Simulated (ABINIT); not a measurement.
# Quasiparticle gap of AlP (F-43m) in ABINIT, part 2 of 3

Wanted: ground state, empty states, screening and self-energy for AlP (F-43m).

ABINIT 10.8.3; LDA and many-body steps on it, plane waves. Known limits of the many-body steps: not at the basis limit.

So far. Step 2 (Ground state): The gap is indirect, with the least direct gap 1.56 eV higher.

## Step 3: Bands along the symmetry lines

Level of this step: DFT, LDA, plane waves, norm-conserving pseudopotentials (ABINIT).

The cheap functional maps the bands first; the places of the edges decide which points the dearer methods must see.

The input, run.abi:

```
acell 3*1.0 Angstrom
rprim 
  -0.000000000000 2.736483713000 2.736483713000
  2.736483713000 -0.000000000000 2.736483713000
  2.736483713000 2.736483713000 -0.000000000000
ntypat 2
znucl 13 15
natom 2
typat 1 2
xred 
  0.000000000000 0.000000000000 0.000000000000
  0.750000000000 0.750000000000 0.750000000000
pp_dirpath "pseudos"
pseudos "Al.upf, P.upf"
ecut 18
iscf -2
irdden 1
kptopt 0
nkpt 50
kpt 
  0.00000000 0.00000000 0.00000000
  -0.06250000 -0.06250000 0.00000000
  -0.12500000 -0.12500000 0.00000000
  -0.18750000 -0.18750000 0.00000000
  -0.25000000 -0.25000000 0.00000000
  -0.31250000 -0.31250000 0.00000000
  -0.37500000 -0.37500000 0.00000000
  -0.43750000 -0.43750000 0.00000000
  -0.50000000 -0.50000000 0.00000000
  -0.48437500 -0.48437500 0.03125000
  -0.46875000 -0.46875000 0.06250000
  -0.45312500 -0.45312500 0.09375000
  -0.43750000 -0.43750000 0.12500000
  -0.42187500 -0.42187500 0.15625000
  -0.40625000 -0.40625000 0.18750000
  -0.39062500 -0.39062500 0.21875000
  -0.37500000 -0.37500000 0.25000000
  -0.37500000 0.00000000 0.37500000
  -0.32812500 0.00000000 0.32812500
  -0.28125000 0.00000000 0.28125000
  -0.23437500 0.00000000 0.23437500
  -0.18750000 0.00000000 0.18750000
  -0.14062500 0.00000000 0.14062500
  -0.09375000 0.00000000 0.09375000
  -0.04687500 0.00000000 0.04687500
  0.00000000 0.00000000 0.00000000
  0.00000000 0.00000000 0.06250000
  0.00000000 0.00000000 0.12500000
  0.00000000 0.00000000 0.18750000
  0.00000000 0.00000000 0.25000000
  0.00000000 0.00000000 0.31250000
  0.00000000 0.00000000 0.37500000
  0.00000000 0.00000000 0.43750000
  0.00000000 0.00000000 0.50000000
  -0.06250000 -0.03125000 0.46875000
  -0.12500000 -0.06250000 0.43750000
  -0.18750000 -0.09375000 0.40625000
  -0.25000000 -0.12500000 0.37500000
  -0.31250000 -0.15625000 0.34375000
  -0.37500000 -0.18750000 0.31250000
  -0.43750000 -0.21875000 0.28125000
  -0.50000000 -0.25000000 0.25000000
  -0.50000000 -0.28125000 0.21875000
  -0.50000000 -0.31250000 0.18750000
  -0.50000000 -0.34375000 0.15625000
  -0.50000000 -0.37500000 0.12500000
  -0.50000000 -0.40625000 0.09375000
  -0.50000000 -0.43750000 0.06250000
  -0.50000000 -0.46875000 0.03125000
  -0.50000000 -0.50000000 0.00000000
istwfk *1
nband 14
nbdbuf 5
tolwfr 1e-07
nstep 50
prtwf 0
prtvol 0
indata_prefix "in"
outdata_prefix "out"
tmpdata_prefix "tmp"
```

Started as:

```
OMP_NUM_THREADS=1 mpirun -n 4 abinit run.abi > log
```

Numbers of over 12 decimals in the logs are rounded to 6 here.

What it wrote:

```text
.Version 10.8.3 of ABINIT. v10.8.2 released Aug 2026.

 Symmetries : space group F-4 3 m (#216); Bravais cF (face-center cubic)
[... echo of the input left out ...]
== DATASET  1 ==================================================================
-   mpi_nproc: 4, omp_nthreads: 1 (-1 if OMP is not activated)

--- !DatasetInfo
iteration_state: {dtset: 1, }
dimensions: {natom: 2, nkpt: 50, mband: 14, nsppol: 1, nspinor: 1, nspden: 1, mpw: 1036, }
cutoff_energies: {ecut:  18.0, pawecutdg:  -1.0, }
electrons: {nelect:   8.00000000E+00, charge:   0.00000000E+00, occopt:   1.00000000E+00, tsmear:   1.00000000E-02, }

 Real(R)+Recip(G) space primitive vectors, cartesian coordinates (Bohr,Bohr^-1):
 R(1)=  0.0000000  5.1712048  5.1712048  G(1)= -0.0966893  0.0966893  0.0966893
 R(2)=  5.1712048  0.0000000  5.1712048  G(2)=  0.0966893 -0.0966893  0.0966893
 R(3)=  5.1712048  5.1712048  0.0000000  G(3)=  0.0966893  0.0966893 -0.0966893
 Unit cell volume ucvol=  2.7657008E+02 bohr^3
 Angles (23,13,12)=  6.00000000E+01  6.00000000E+01  6.00000000E+01 degrees

 getcut: wavevector=  0.0000  0.0000  0.0000  ngfft=  30  30  30
         ecut(hartree)=     18.000   => boxcut(ratio)=   2.15028

--- Pseudopotential description ------------------------------------------------
- Al Generated using ONCVPSP code by D. R. Hamann
- 13.00000   3.00000  180309                  znucl, zion, pspdat
12 -1012 2 -1 1854                            pspcod,pspxc,lmax,lloc,mmax
     nproj     2     2     2
  pspatm : epsatm=    0.57439143
         --- l  ekb(1:nproj) -->
             0    5.725870    0.726131
             1    6.190420    0.914022
             2   -4.229503   -0.925599
 pspatm: atomic psp has been read  and splines computed

- P Generated using ONCVPSP code by D. R. Hamann
- 15.00000   5.00000  180309                  znucl, zion, pspdat
12 -1012 2 -1 1298                            pspcod,pspxc,lmax,lloc,mmax
     nproj     2     2     2
  pspatm : epsatm=    7.03163270
         --- l  ekb(1:nproj) -->
[...]
pspatm: atomic psp has been read  and splines computed

--------------------------------------------------------------------------------

================================================================================
 prteigrs : about to open file out_EIG
 Non-SCF case, kpt    1 (  0.00000  0.00000  0.00000), residuals and eigenvalues=
  3.65E-08  5.35E-08  3.09E-08  5.02E-08  7.92E-08  5.37E-08  3.26E-08  5.34E-08
  6.20E-08  5.18E-08  2.45E-08  2.65E-08  5.05E-08  3.75E-07
 -2.7364E-01  1.4801E-01  1.4801E-01  1.4801E-01  2.5926E-01  3.1210E-01
  3.1210E-01  3.1210E-01  4.7124E-01  4.7124E-01  5.1273E-01  5.9177E-01
  5.9177E-01  5.9177E-01
 Non-SCF case, kpt    2 ( -0.06250 -0.06250  0.00000), residuals and eigenvalues=
  3.78E-08  1.77E-08  2.31E-08  4.83E-08  6.32E-08  7.72E-08  2.48E-08  9.16E-08
[...]
5.9614E-01  6.0352E-01
 Non-SCF case, kpt    3 ( -0.12500 -0.12500  0.00000), residuals and eigenvalues=
  2.83E-08  8.04E-08  9.81E-09  3.38E-08  1.63E-08  4.33E-08  2.29E-08  6.48E-08
[...]
6.0913E-01  6.2458E-01
[...]
Non-SCF case, kpt   49 ( -0.50000 -0.46875  0.03125), residuals and eigenvalues=
[...]
6.7768E-01  6.9750E-01
 Non-SCF case, kpt   50 ( -0.50000 -0.50000  0.00000), residuals and eigenvalues=
[...]
6.7287E-01  6.9253E-01

--- !ResultsGS
iteration_state: {dtset: 1, }
comment   : Summary of ground state results
lattice_vectors:
- [ -0.0000000,   5.1712048,   5.1712048, ]
- [  5.1712048,  -0.0000000,   5.1712048, ]
- [  5.1712048,   5.1712048,  -0.0000000, ]
lattice_lengths: [   7.31319,    7.31319,    7.31319, ]
lattice_angles: [ 60.000,  60.000,  60.000, ] # degrees, (23, 13, 12)
lattice_volume:   2.7657008E+02
convergence: {deltae:  0.000E+00, res2:  0.000E+00, residm:  9.909E-08, diffor:  0.000E+00, }
etotal    :  -9.36159986E+00
entropy   :   0.00000000E+00
fermie    :   1.48008836E-01
cartesian_stress_tensor: null
pressure_GPa: null
xred      :
- [  0.0000E+00,   0.0000E+00,   0.0000E+00, Al]
- [  7.5000E-01,   7.5000E-01,   7.5000E-01,  P]
cartesian_forces: null
force_length_stats: {min: null, max: null, mean: null, }

 Integrated electronic density in atomic spheres:
 ------------------------------------------------
 Atom  Sphere_radius  Integrated_density
[...]
================================================================================

 ----iterations are completed or convergence reached----

 Mean square residual over all n,k,spin=   52.352E-09; max=  99.091E-09
 reduced coordinates (array xred) for    2 atoms
       0.000000000000      0.000000000000      0.000000000000
       0.750000000000      0.750000000000      0.750000000000

 cartesian coordinates (angstrom) at end:
    1      0.000000     0.000000     0.000000
    2      4.104726     4.104726     4.104726
 length scales=  1.889726125908  1.889726125908  1.889726125908 bohr
              =  1.000000000000  1.000000000000  1.000000000000 angstroms
 prteigrs : about to open file out_EIG
 Eigenvalues (hartree) for nkpt=  50  k points:
 kpt#   1, nband= 14, wtk=  1.00000, kpt=  0.0000  0.0000  0.0000 (reduced coord)
[...]
kpt#   2, nband= 14, wtk=  1.00000, kpt= -0.0625 -0.0625  0.0000 (reduced coord)
[...]
kpt#   3, nband= 14, wtk=  1.00000, kpt= -0.1250 -0.1250  0.0000 (reduced coord)
[...]
kpt#  49, nband= 14, wtk=  1.00000, kpt= -0.5000 -0.4687  0.0313 (reduced coord)
  -0.18771   -0.04752    0.06898    0.06932    0.20470    0.23692    0.53645    0.54342
   0.56145    0.58511    0.60232    0.62609    0.67768    0.69750
 kpt#  50, nband= 14, wtk=  1.00000, kpt= -0.5000 -0.5000  0.0000 (reduced coord)
  -0.18777   -0.04794    0.07066    0.07066    0.20179    0.23395    0.54557    0.54557
   0.57880    0.58748    0.58748    0.61874    0.67287    0.69253

== END DATASET(S) ==============================================================
================================================================================

 -outvars: echo values of variables after computation  --------
            nband          14
             nkpt          50
          spgroup         216
 [... the other variables as echoed above ...]

 Calculation completed.
```

The job ended after 4.5 s (4 MPI ranks of Arm Neoverse V1, shared host; peak memory 0.23 GiB; 18 s of CPU time).

This step gave:

- gap: 1.463 eV
- k of the valence top: 0, 0, 0
- k of the conduction bottom: -0.5, -0.5, 0
- least direct gap: 3.027 eV

The gap is 1.463 eV, as in the run before at this level.

Electronic bands along the path, in eV, zero at the top of the highest filled band; v1 is the highest filled band, c1 the lowest empty one:

| point | v4 | v3 | v2 | v1 | c1 | c2 | c3 | c4 |
| --- | --- | --- | --- | --- | --- | --- | --- | --- |
| Γ | -11.47 | 0.00 | 0.00 | 0.00 | 3.03 | 4.47 | 4.47 | 4.47 |
| halfway | -10.59 | -2.92 | -1.29 | -1.29 | 2.74 | 3.95 | 6.96 | 6.96 |
| X | -9.14 | -5.33 | -2.10 | -2.10 | 1.46 | 2.34 | 10.82 | 10.82 |
| halfway | -9.13 | -5.25 | -2.69 | -2.01 | 1.84 | 3.08 | 9.79 | 10.09 |
| U | -9.17 | -5.05 | -3.44 | -1.74 | 2.31 | 4.99 | 8.33 | 8.56 |
| jump to K | -9.17 | -5.05 | -3.44 | -1.74 | 2.31 | 4.99 | 8.33 | 8.56 |
| halfway | -10.51 | -3.46 | -1.96 | -0.42 | 4.15 | 5.11 | 5.40 | 6.04 |
| Γ | -11.47 | 0.00 | 0.00 | 0.00 | 3.03 | 4.47 | 4.47 | 4.47 |
| halfway | -10.82 | -3.20 | -0.44 | -0.44 | 3.14 | 5.05 | 5.05 | 6.72 |
| L | -9.80 | -5.55 | -0.76 | -0.76 | 2.63 | 4.74 | 4.74 | 8.06 |
| halfway | -9.49 | -5.19 | -2.61 | -1.49 | 3.84 | 4.40 | 6.77 | 7.56 |
| W | -9.09 | -4.94 | -3.18 | -2.83 | 4.23 | 5.80 | 6.02 | 6.23 |
| halfway | -9.11 | -5.17 | -2.66 | -2.51 | 2.55 | 3.46 | 8.49 | 8.86 |
| X | -9.14 | -5.33 | -2.10 | -2.10 | 1.46 | 2.34 | 10.82 | 10.82 |

The electronic bands as a text plot (rows in eV, shown from -8.0 to 7.0 only):

```
    6.7 |    +++            ++              +         ++++ +
    6.1 |    +             +  +++++        +         +   ++
    5.5 |  ++                 +++  ++               +    + +
    4.8 | +               +     ++++++  ++++++++++++   ++   +
    4.2 |+++++++         +      ++++++++            ++++++++
    3.6 | ++++  ++      +   ++++   +++  ++++        +++     ++
    2.9 |+    ++  +    +   +          ++    +++++ ++          ++
    2.3 |       ++ ++++  ++                      +           ++ +
    1.7 |         +++++++                                      ++
    1.1 |
    0.4 |
   -0.2 |****                   *************
   -0.8 |    *              ****   ***       ********
   -1.4 |  ** ****        **     ****    **         ***
   -2.1 |    *    ********      *          *         * **      **
   -2.7 |     **       **     ** **                   *  ******
   -3.3 |                *****  *           *          ******
   -3.9 |       **            **             **
   -4.6 |         *         **                 *
   -5.2 |          *********                    *   *************
   -5.8 |                                        ***
   -6.4 |
   -7.1 |
   -7.7 |
         Γ           X  U|K            Γ         L        W     X
```

## Step 4: Empty states on the mesh, 6×6×6 mesh, 236 bands

The sums over transitions need many empty states on a uniform mesh; this step solves for them.

The input, run.abi:

```
acell 3*1.0 Angstrom
rprim 
  -0.000000000000 2.736483713000 2.736483713000
  2.736483713000 -0.000000000000 2.736483713000
  2.736483713000 2.736483713000 -0.000000000000
ntypat 2
znucl 13 15
natom 2
typat 1 2
xred 
  0.000000000000 0.000000000000 0.000000000000
  0.750000000000 0.750000000000 0.750000000000
pp_dirpath "pseudos"
pseudos "Al.upf, P.upf"
ecut 18
ngkpt 6 6 6
nshiftk 1
shiftk 0 0 0
kptopt 1
chksymbreak 0
irdden 1
istwfk *1
nband 236
prtvol 0
optdriver 6
gwr_task "HDIAGO"
paral_kgb 0
occopt 1
indata_prefix "in"
outdata_prefix "out"
tmpdata_prefix "tmp"
```

What it wrote:

```text
[banner, memory and clock lines left out]
.Version 10.8.3 of ABINIT. v10.8.2 released Aug 2026.

 Symmetries : space group F-4 3 m (#216); Bravais cF (face-center cubic)
[... echo of the input left out ...]
== DATASET  1 ==================================================================
-   mpi_nproc: 4, omp_nthreads: 1 (-1 if OMP is not activated)

--- !DatasetInfo
iteration_state: {dtset: 1, }
dimensions: {natom: 2, nkpt: 16, mband: 236, nsppol: 1, nspinor: 1, nspden: 1, mpw: 1018, }
cutoff_energies: {ecut:  18.0, pawecutdg:  -1.0, }
electrons: {nelect:   8.00000000E+00, charge:   0.00000000E+00, occopt:   1.00000000E+00, tsmear:   1.00000000E-02, }

.Using double precision arithmetic; gwpc =  8

- Reading GS density from: in_DEN

--- Pseudopotential description ------------------------------------------------
- Al Generated using ONCVPSP code by D. R. Hamann
- 13.00000   3.00000  180309                  znucl, zion, pspdat
12 -1012 2 -1 1854                            pspcod,pspxc,lmax,lloc,mmax
     nproj     2     2     2
  pspatm : epsatm=    0.57439143
         --- l  ekb(1:nproj) -->
             0    5.725870    0.726131
             1    6.190420    0.914022
             2   -4.229503   -0.925599
 pspatm: atomic psp has been read  and splines computed

- P Generated using ONCVPSP code by D. R. Hamann
- 15.00000   5.00000  180309                  znucl, zion, pspdat
12 -1012 2 -1 1298                            pspcod,pspxc,lmax,lloc,mmax
     nproj     2     2     2
  pspatm : epsatm=    7.03163270
         --- l  ekb(1:nproj) -->
             0    6.795192    1.078292
             1    3.452929    0.907117
             2   -3.024864   -0.802189
 pspatm: atomic psp has been read  and splines computed

   6.08481930E+01                                ecore*ucvol(ha*bohr**3)

 Total charge density [el/Bohr^3]
)     Maximum=    1.2375E-01  at reduced coord.    0.8000    0.8333    0.8333
)     Minimum=    1.3567E-03  at reduced coord.    0.0000    0.0000    0.0000
   Integrated=    8.0000E+00

 === KS gaps after direct diagonalization ===
 Indirect band gap semiconductor
 Fundamental gap:     1.463 (eV)
   VBM:     4.028 (eV) at k: [ 0.0000E+00,  0.0000E+00,  0.0000E+00]
   CBM:     5.491 (eV) at k: [ 5.0000E-01,  5.0000E-01,  0.0000E+00]
 Direct gap:         3.027 (eV) at k: [ 0.0000E+00,  0.0000E+00,  0.0000E+00]

== END DATASET(S) ==============================================================

 -outvars: echo values of variables after computation  --------
           etotal      0.0000000000E+00
            nband         236
             nkpt          16
          spgroup         216
 [... the other variables as echoed above ...]

 Calculation completed.
```

Wall time 7.6 s (4 MPI ranks); peak memory 0.44 GiB.

Numbers from this step:

| Quantity | Value |
| --- | --- |
| gap | 1.463 eV |
| k of the valence top | 0, 0, 0 |
| k of the conduction bottom | 0.5, 0.5, 0 |
| least direct gap | 3.027 eV |
| k points computed | 16 |
| lowest point of the top converged band, above the valence top | 166.5733 eV |

On this mesh the gap is 1.463 eV.

## Step 5: Screening, 6×6×6 mesh, 228 bands, screening to 244.9 eV

The RPA dielectric matrix is built and inverted for each q.

This step: RPA screening on LDA, plane waves, norm-conserving pseudopotentials.

run.abi: that of step 4 with these lines changed.

```diff
@@ -20,10 +20,11 @@
 chksymbreak 0
-irdden 1
 istwfk *1
-nband 236
-prtvol 0
-optdriver 6
-gwr_task "HDIAGO"
-paral_kgb 0
 occopt 1
+irdwfk 1
+optdriver 3
+nband 228
+ecuteps 9
+inclvkb 2
+awtr 1
+symchi 1
 indata_prefix "in"
```

What it wrote:

```text
.Version 10.8.3 of ABINIT. v10.8.2 released Aug 2026.

 Symmetries : space group F-4 3 m (#216); Bravais cF (face-center cubic)
[... echo of the input left out ...]
== DATASET  1 ==================================================================
-   mpi_nproc: 4, omp_nthreads: 1 (-1 if OMP is not activated)

--- !DatasetInfo
iteration_state: {dtset: 1, }
dimensions: {natom: 2, nkpt: 16, mband: 228, nsppol: 1, nspinor: 1, nspden: 1, mpw: 1018, }
cutoff_energies: {ecut:  18.0, pawecutdg:  -1.0, }
electrons: {nelect:   8.00000000E+00, charge:   0.00000000E+00, occopt:   1.00000000E+00, tsmear:   1.00000000E-02, }

 SCREENING: Calculation of the susceptibility and dielectric matrices

 Based on a program developped by R.W. Godby, V. Olevano, G. Onida, and L. Reining.
 Incorporated in ABINIT by V. Olevano, G.-M. Rignanese, and M. Torrent.
.Using double precision arithmetic ; gwpc =  8

[... cell and pseudopotentials left out ...]
--------------------------------------------------------------------------------

 ==== K-mesh for the wavefunctions ====
 Number of points in the irreducible wedge :    16
[... list of points left out ...]
 Together with 24 symmetry operations and time-reversal symmetry
 yields   216 points in the full Brillouin Zone.

 ==== Q-mesh for the screening function ====
 Number of points in the irreducible wedge :    16
[... list of points left out ...]
 Together with 24 symmetry operations and time-reversal symmetry
 yields   216 points in the full Brillouin Zone.

 setmesh: FFT mesh size selected  =    24x   24x   24
          total number of points  =        13824

 vcoul_init : cutoff-mode = AUXILIARY_FUNCTION
 q-points for optical limit:   1
     1)      0.000010    0.000020    0.000030

- screening: taking advantage of time-reversal symmetry
- Maximum band index for partially occupied states nbvw = 4
- Remaining bands to be divided among processors   nbcw = 224
- Number of bands treated by each node ~56

 Number of electrons calculated from density =    8.0000; Expected =    8.0000
 average of density, n =  0.028926
 r_s =    2.0209
 omega_plasma =   16.4058 [eV]

 calculating chi0 at frequencies [eV] :
  1    0.000000E+00    0.000000E+00
  2    0.000000E+00    1.640582E+01

--------------------------------------------------------------------------------
  q-point number  1        q = ( 0.000000, 0.000000, 0.000000) [r.l.u.]
--------------------------------------------------------------------------------
[... chi0 elements left out ...]
 For q-point:  0.000010 0.000020 0.000030
  dielectric constant =   8.8449
  dielectric constant without local fields =  10.1416

  Average fulfillment of the sum rule on Im[epsilon] for q-point    1 :     93.69  [%]
[... wings left out ...]
  q-point number  2        q = ( 0.166667, 0.000000, 0.000000) [r.l.u.]
--------------------------------------------------------------------------------
[... chi0 elements left out ...]
  Average fulfillment of the sum rule on Im[epsilon] for q-point    2 :     94.50  [%]

 [... 14 further q-points ...]
```

Wall time 2.6 min (4 MPI ranks); peak memory 1.3 GiB; 10 min of CPU time.

This step gave:

| Item | Value |
| --- | --- |
| ε∞ with local fields, on this mesh, along the program's q direction | 8.845 |
| the same without local fields | 10.14 |
| plasma frequency | 16.41 eV |
| plane waves in the screening matrix | 339 |

Local fields lower ε∞ by 13 %.

(Continued in part 3 of 3.)

[Paths, hosts, dates, memory and timing lines, banners, echoed tables and standing remarks are left out of the program output.]

[Logs are printed without paths, hosts, clocks, repeated set-up lines and the standing remarks that a program may print on its own settings, such as how far it seeks lower states.]

[Runs of the session that timed out or met a known fault of the program may be left out.]

[Hosts, paths, dates, database ids (printed as entryN), source tags and the programs' standing remarks are cut or masked in the printed files.]

[G0W0 gaps are taken among the corrected bands and points alone; a level outside them can change the order at an edge.]

[Where the unnamed code stands beside ABINIT at settings called matched, ABINIT's density can come from a denser mesh and the files from another edition; pairs whose starting gaps differed by over 0.03 eV were left out, so agreement reads better than it is.]
